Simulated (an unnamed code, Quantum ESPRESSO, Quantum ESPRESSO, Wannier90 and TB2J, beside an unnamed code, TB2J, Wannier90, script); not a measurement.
**TB2J couplings of Ti3Sn against the force theorem without a model**

How far can couplings from a Wannier model of Ti3Sn be trusted?

Main program and level: Quantum ESPRESSO, Wannier90 and TB2J, beside the unnamed code; PBE, plane waves, collinear spins.

This account leaves out most program logs.

In doubt: couplings from runs with rigid moments are approximate, which bears on exchange couplings and what follows from them.

### 1. The structure

Symmetry: Fm-3m, No. 225, cubic system. The conventional cell has a = 6.610 Å, b = 6.610 Å, c = 6.610 Å, α = 90.00°, β = 90.00°, γ = 90.00°. Nearest to Ti lie 4 Ti at 2.86 Å and 4 Sn at 2.86 Å. Ti has 8 Ti at 2.86 Å nearest. Nearest to Sn lie 8 Ti at 2.86 Å. Farther neighbours are not listed.

The cell is taken from the Materials Project. The cell comes from a database of computed structures and need not be a phase that has been made.

### 2. Self-consistent run

Isotropic couplings come from the two spin channels of a collinear state, so this run has no spin–orbit coupling. It also sets the energy scale for the windows.

Starting order: signs +−+ on the magnetic atoms.

scf.in

```
&control
  calculation = 'scf', prefix = 'w', outdir = './tmp', pseudo_dir = './pseudo'
/
&system
  ibrav = 0, nat = 4, ntyp = 3
  ecutwfc = 71
  occupations = 'smearing', smearing = 'fd', degauss = 0.003675
  nbnd = 51
  nspin = 2
  starting_magnetization(1) = 0.125
  starting_magnetization(2) = -0.125
/
&electrons
  conv_thr = 1e-09, mixing_beta = 0.4, mixing_mode = 'plain', electron_maxstep = 100
/
CELL_PARAMETERS angstrom
 0.00000000 3.30520000 3.30520000
 3.30520000 0.00000000 3.30520000
 3.30520000 3.30520000 0.00000000
ATOMIC_SPECIES
 Ti1 1.0 Ti.upf
 Ti2 1.0 Ti.upf
 Sn 1.0 Sn.upf
ATOMIC_POSITIONS crystal
 Ti1 0.75000000 0.75000000 0.75000000
 Ti2 0.25000000 0.25000000 0.25000000
 Ti1 0.00000000 0.00000000 0.00000000
 Sn 0.50000000 0.50000000 0.50000000
K_POINTS automatic
 6 6 6 0 0 0
```

The run is started by

```sh
$ OMP_NUM_THREADS=1 mpirun -n 2 pw.x -nk 2 -in scf.in > scf.out
```

On 2 MPI ranks of Arm Neoverse V2, shared host.

Read from the output:

```yaml
fermi_energy: 14.14 eV
magnetization: 1.63 μB
absolute_magnetization: 1.85 μB
```

Spin moment in the sphere by atom:

```
atom  spin moment in the sphere (μB)
 Ti1                           0.162
 Ti2                           0.161
 Ti3                           0.975
 Sn4                          -0.030
```

The run ends ferromagnetic; some typed moments changed sign, turned or fell under 0.15 μB.

### 3. Non-self-consistent run

This interface needs every point of a uniform mesh, without symmetry, and many empty states for the outer window.

nscf.in

```
&control
  calculation = 'nscf', prefix = 'w', outdir = './tmp', pseudo_dir = './pseudo', verbosity = 'low'
/
&system
  ibrav = 0, nat = 4, ntyp = 3
  ecutwfc = 71
  occupations = 'smearing', smearing = 'fd', degauss = 0.003675
  nbnd = 81
  nspin = 2
  starting_magnetization(1) = 0.125
  starting_magnetization(2) = -0.125
  nosym = .true., noinv = .true.
/
&electrons
  conv_thr = 1e-09, mixing_beta = 0.4, mixing_mode = 'plain', electron_maxstep = 100, diago_full_acc = .true.
/
CELL_PARAMETERS angstrom
 0.00000000 3.30520000 3.30520000
 3.30520000 0.00000000 3.30520000
 3.30520000 3.30520000 0.00000000
ATOMIC_SPECIES
 Ti1 1.0 Ti.upf
 Ti2 1.0 Ti.upf
 Sn 1.0 Sn.upf
ATOMIC_POSITIONS crystal
 Ti1 0.75000000 0.75000000 0.75000000
 Ti2 0.25000000 0.25000000 0.25000000
 Ti1 0.00000000 0.00000000 0.00000000
 Sn 0.50000000 0.50000000 0.50000000
K_POINTS crystal
64
 0.0000000000 0.0000000000 0.0000000000 0.01562500
 0.0000000000 0.0000000000 0.2500000000 0.01562500
 0.0000000000 0.0000000000 0.5000000000 0.01562500
 ... (the rest of the uniform mesh)
```

The run is started by

```sh
$ OMP_NUM_THREADS=1 mpirun -n 2 pw.x -nk 2 -in nscf.in > nscf.out
```

### 4. The interface to Wannier90, spin up

Overlaps and projections are written for Wannier90; the same call with spin_component = 'down' serves the other channel.

pw2wan.in

```
&inputpp
  outdir = './tmp', prefix = 'w', seedname = 'w_up'
  write_mmn = .true., write_amn = .true., spin_component = 'up'
/
```

The run is started by

```sh
$ OMP_NUM_THREADS=1 mpirun -n 2 pw2wannier90.x -in pw2wan.in > pw2wannier90_up.out
```

### 5. Wannier90, spin up

The subspace is chosen for smoothness across the zone with the frozen states kept; with no localisation steps the functions are the projections of the trial orbitals on that subspace.

w_up.win

```
num_wann = 31
num_bands = 64
exclude_bands = 1-17
dis_win_max = 48.85
dis_froz_max = 17.14
dis_num_iter = 100
dis_conv_tol = 1e-7
dis_mix_ratio = 0.8
num_iter = 0
conv_tol = 1e-6
conv_window = 4
num_print_cycles = 50
guiding_centres = true
write_hr = true
write_xyz = true
begin projections
f=0.750000,0.750000,0.750000:s;p;d
f=0.250000,0.250000,0.250000:s;p;d
f=0.000000,0.000000,0.000000:s;p;d
f=0.500000,0.500000,0.500000:s;p
end projections
begin unit_cell_cart
ang
 0.00000000 3.30520000 3.30520000
 3.30520000 0.00000000 3.30520000
 3.30520000 3.30520000 0.00000000
end unit_cell_cart
begin atoms_frac
Ti 0.75000000 0.75000000 0.75000000
Ti 0.25000000 0.25000000 0.25000000
Ti 0.00000000 0.00000000 0.00000000
Sn 0.50000000 0.50000000 0.50000000
end atoms_frac
mp_grid = 4 4 4
begin kpoints
 0.0000000000 0.0000000000 0.0000000000
 0.0000000000 0.0000000000 0.2500000000
 0.0000000000 0.0000000000 0.5000000000
 ... (the rest of the uniform mesh)
end kpoints
```

The run is started by

```sh
$ OMP_NUM_THREADS=1 mpirun -n 2 wannier90.x w_up > wannier90_up.out
```

Wannier90's subspace iteration was stopped at its cap, which is common practice; the check of the interpolation is the first test of the model.

Numbers from this step:

| Item | Value |
| --- | --- |
| gauge-invariant spread | 27.31 Å² |
| diagonal spread | 0.001934 Å² |
| off-diagonal spread | 20.76 Å² |
| total spread | 48.07 Å² |

Interpolated by postw90 (geninterp) along a path through the zone, the model misses the run's bands near the Fermi energy by 3.6 meV r.m.s. (13 meV at most).

### 6. Wannier90, spin down

w_dn.win is the same file as w_up.win; the overlaps are those of the other spin channel.

The run is started by

```sh
$ OMP_NUM_THREADS=1 mpirun -n 2 wannier90.x w_dn > wannier90_dn.out
```

Wannier90's subspace iteration was stopped at its cap, which is common practice; the check of the interpolation is the first test of the model.

This step gave:

```
gauge-invariant spread : 27.37 Å²
diagonal spread        : 0.002310 Å²
off-diagonal spread    : 20.98 Å²
total spread           : 48.36 Å²
```

Interpolated by postw90 (geninterp) along a path through the zone, the model misses the run's bands near the Fermi energy by 4.1 meV r.m.s. (17 meV at most).

### 7. Couplings by TB2J, mesh 7×7×7

TB2J builds Green's functions from the two spin models and rotates the on-site exchange splitting of each magnetic atom.

The run is started by

```sh
$ OMP_NUM_THREADS=1 wann2J.py --posfile POSCAR --efermi 14.1388 --kmesh 7 7 7 --elements Ti --prefix_up w_up --prefix_down w_dn --emin -10.6 --nz 60 --rcut 8 --np 1 --output_path TB2J_results > tb2j.out
```

exchange.out, its first lines:

```text
==========================================================================================
Information:
Exchange parameters generated by TB2J 0.9.22
 Input from collinear Wannier90 data.
 Tight binding data from ./.
 Prefix of wannier function files:w_up and w_dn.
Warning: Please check if the noise level of Wannier function Hamiltonian to make sure it is much smaller than the exchange values.

Wannier90 WS interpolation: global ndegen Wigner-Seitz weights (scheme 1).

==========================================================================================
Cell (Angstrom):
0.00000000  3.30520000  3.30520000
3.30520000  0.00000000  3.30520000
3.30520000  3.30520000  0.00000000

==========================================================================================
Atoms:
(Note: charge and magmoms only count the wannier functions.)
Atom number        x             y             z       w_charge  w_magmom
Ti1             4.95780000    4.95780000    4.95780000    4.8593    0.1152
Ti2             1.65260000    1.65260000    1.65260000    4.0969    0.2134
Ti3             0.00000000    0.00000000    0.00000000    4.5123    1.0184
Sn1             3.30520000    3.30520000    3.30520000    3.1212   -0.0558
Total                                                    16.5898    1.2912

==========================================================================================
Orbitals used in decomposition:
The name of the orbitals for the decomposition:
Ti1 : ['orb_1', 'orb_2', 'orb_3', 'orb_4', 'orb_5', 'orb_6', 'orb_7', 'orb_8', 'orb_9']
Ti2 : ['orb_1', 'orb_2', 'orb_3', 'orb_4', 'orb_5', 'orb_6', 'orb_7', 'orb_8', 'orb_9']
Ti3 : ['orb_1', 'orb_2', 'orb_3', 'orb_4', 'orb_5', 'orb_6', 'orb_7', 'orb_8', 'orb_9']

==========================================================================================
Exchange:
    i      j          R        J_iso(meV)          vector          distance(A)
----------------------------------------------------------------------------------------
   Ti3   Ti1   ( -1,  -1,  -1)  0.0543   (-1.653, -1.653, -1.653)  2.862
J_iso:  0.0543
Combined J tensor (meV) [J = Jiso*I + DMI_antisymmetric + Jani_symmetric]:
[[0.054 0.    0.   ]
 [0.    0.054 0.   ]
 [0.    0.    0.054]]
----------------------------------------------------------------------------------------
   Ti1   Ti3   (  1,   1,   1)  0.0543   ( 1.653,  1.653,  1.653)  2.862
J_iso:  0.0543
Combined J tensor (meV) [J = Jiso*I + DMI_antisymmetric + Jani_symmetric]:
[[0.054 0.    0.   ]
 [0.    0.054 0.   ]
 [0.    0.    0.054]]
----------------------------------------------------------------------------------------
   Ti3   Ti2   ( -1,   0,   0)  2.8413   ( 1.653, -1.653, -1.653)  2.862
J_iso:  2.8413
Combined J tensor (meV) [J = Jiso*I + DMI_antisymmetric + Jani_symmetric]:
[[2.841 0.    0.   ]
 [0.    2.841 0.   ]
 [0.    0.    2.841]]
----------------------------------------------------------------------------------------
   Ti3   Ti2   (  0,  -1,   0)  2.8413   (-1.653,  1.653, -1.653)  2.862
J_iso:  2.8413
```

### 8. The force theorem without a model

The same theorem can be summed over the plane-wave states with the whole exchange field, which needs no model and serves as the reference.

input.yaml

```yaml
crystal:
  lattice:
    - [0.0, 3.3052, 3.3052]
    - [3.3052, 0.0, 3.3052]
    - [3.3052, 3.3052, 0.0]
  atoms:
    - { symbol: Ti, position: [0.75, 0.75, 0.75], spin: 1.0 }
    - { symbol: Ti, position: [0.25, 0.25, 0.25], spin: -1.0 }
    - { symbol: Ti, position: [0.0, 0.0, 0.0], spin: 1.0 }
    - { symbol: Sn, position: [0.5, 0.5, 0.5] }
magnetization:
  spin_polarized: true
kpoints:
  mp_grid: { grid: [6, 6, 6] }
scf:
  occupations: { method: fermi_dirac, width: 0.1 }
  max_iter: 120
hamiltonian:
  xc: pbe
output:
  eigenstates:
    nscf_kmesh: { grid: [7, 7, 7] }
    top_band: c75
    exchange_couplings: { magnetic: [{ species: Ti }], moments: rigid }
```

The run is started by

```sh
$ dft run input.yaml --threads 2 --pin off --max-ram 5120MiB --backend cpu --events-out ev --progress --plain --runs-dir out
```

It took 27 s on 2 threads; peak memory 0.49 GiB; 52 s of CPU time.

Both sets by shell (meV; means, or a range where the pairs of a shell differ clearly):

```
 pair  distance (Å)  pairs               TB2J    without a model
Ti-Ti         2.862     16     0.0543 to 3.21               4.13
Ti-Ti         3.305     12   -0.225 to -0.109            -0.0363
Ti-Ti         4.674     36     -0.026 to 1.16     0.0716 to 1.10
Ti-Ti         5.481     48   0.0044 to 0.0549              0.117
Ti-Ti         5.725     16  -0.252 to -0.0243   -0.227 to 0.0311
Ti-Ti         6.610     18   -0.0192 to 0.171  -0.00582 to 0.223
Ti-Ti         7.204     48  -0.0438 to 0.0318            0.00454
```

### 9. Results

| Item | Value |
| --- | --- |
| J of Ti-Ti at 2.862 Å, TB2J (E = −Σ J e·e, ordered pairs) | 0.0543 to 3.21 meV |
| J of Ti-Ti at 2.862 Å, without a model | 4.13 meV |
| r.m.s. difference over the listed pairs | 44 % of the reference |

**Reading.** For the strongest shell of the reference, Ti-Ti at 2.862 Å, TB2J gives 0.0543 to 3.21 meV and the sum without a model 4.13 meV; over all listed pairs the two differ by 44 % of the reference (r.m.s.). Bonds that the symmetry of this state makes equal differ in TB2J by up to 98 % of its largest coupling, so the Wannier model or TB2J's handling of it breaks the symmetry, and the couplings can't be used. TB2J takes the on-site part of the exchange splitting and leaves out spin-dependent hoppings, so its couplings hang on the Wannier functions; known faults of TB2J with misplaced Wannier centres can add to a miss. The reference is free of that choice, but its convergence in the mesh wasn't tested. Potentials (norm-conserving and PAW), meshes and smearings (0.05 and 0.1 eV) differ too, and the largest site moments are 0.97 and 0.79 μB. Both rotate rigid moments at a frozen potential, which can miss size and sign. The run left the typed order; the couplings belong to the state that it reached.

[Logs and program files are shortened in this print: banners, set-up blocks, solver, clock and traceback lines can be left out without a mark of their own.]

[Logs are printed without paths, hosts, clocks, repeated set-up lines and the standing remarks that a program may print on its own settings, such as how far it seeks lower states.]

[Hosts, paths, dates, database ids (printed as entryN), source tags and the programs' standing remarks are cut or masked in the printed files.]

[Where a cell is said to come from a database of computed structures, the database is the Materials Project.]

[Lattice constants of own cells that a recipe calls measured were typed without a cited source.]

[This study's Quantum ESPRESSO runs used version 7.5.]
